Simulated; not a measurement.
Entries from a set of simulations; values are calculated unless marked as measured.

### Angle-resolved view of the (100) face of wurtzite AlN (24-atom slab)

The cell holds 24 atoms: 12 Al and 12 N. Its edges and angles: a = 3.113 Å, b = 4.981 Å, c = 27.378 Å, α = 90.0°, β = 90.0°, γ = 90.0°. It derives from AlN. How the cell was made: stoichiometric; both faces alike; atoms in the cell: 24.; then relaxed. Regions: L1, 2 atoms (1 Al and 1 N); L2, 2 atoms (1 Al and 1 N); L3, 2 atoms (1 Al and 1 N); mid, 4 atoms (2 Al and 2 N); rest, 14 atoms (7 Al and 7 N). Vacuum lies along c.

```yaml
method: DFT, PBEsol, plane-wave PAW, scalar-relativistic; PAW set soft_1
program: unnamed code
settings_of_one_run: cutoff 420 eV, 8×6×1 k-mesh, Fermi-Dirac occupations, smearing width 0.02 eV, photon energies (21.2, 60, 900, 1486.7, 5414.7) eV, gaussian fwhm 0.3 eV, lorentzian fwhm at zero 0.05 eV, lorentzian slope 0.08 eV per eV, sample temperature 300 K, light unpolarised, analyser angle 45 deg from the beam (unpolarised) or the polarisation (linear), emission gaussian fwhm 0.8 eV, emission angle 30 deg from the normal, DOS method Gaussian, spectral half width 0.1 eV, supercell matrix ([1, 0, 0], [0, 1, 0], [0, 0, 1]), primitive lattice ([3.113, 0.0, 0.0], [0.0, 4.981, 0.0], [0.0, 0.0, 27.378331]) Å, paw, PAW set soft 1
cost: 2 runs, 42 s in all on 4 threads of AMD EPYC 9B45 (Zen 5), shared host (the runs of this entry)
notes: The program’s warnings: xc potential rough in thin density. The affinity uses the Kohn–Sham gap, which is too small, so the true affinity is lower and the true ionisation potential usually higher.
ionisation_potential: 5.72 eV
electron_affinity_kohn_sham: 2.93 eV
```

The valence top of the (100) face of wurtzite AlN (24-atom slab) lies 5.72 eV below the vacuum and the lowest empty level 2.93 eV. Only the strongest levels a point were stored, too few to count surface states.

[Logs are printed without paths, hosts, clocks, repeated set-up lines and the standing remarks that a program may print on its own settings, such as how far it seeks lower states.]

[Hosts, paths, dates, database ids (printed as entryN), source tags and the programs' standing remarks are cut or masked in the printed files.]

[Maps of the electrostatic potential energy from the program leave out the sawtooth potential of an applied field or a dipole correction, so their vacuum need not be flat; work functions include it.]
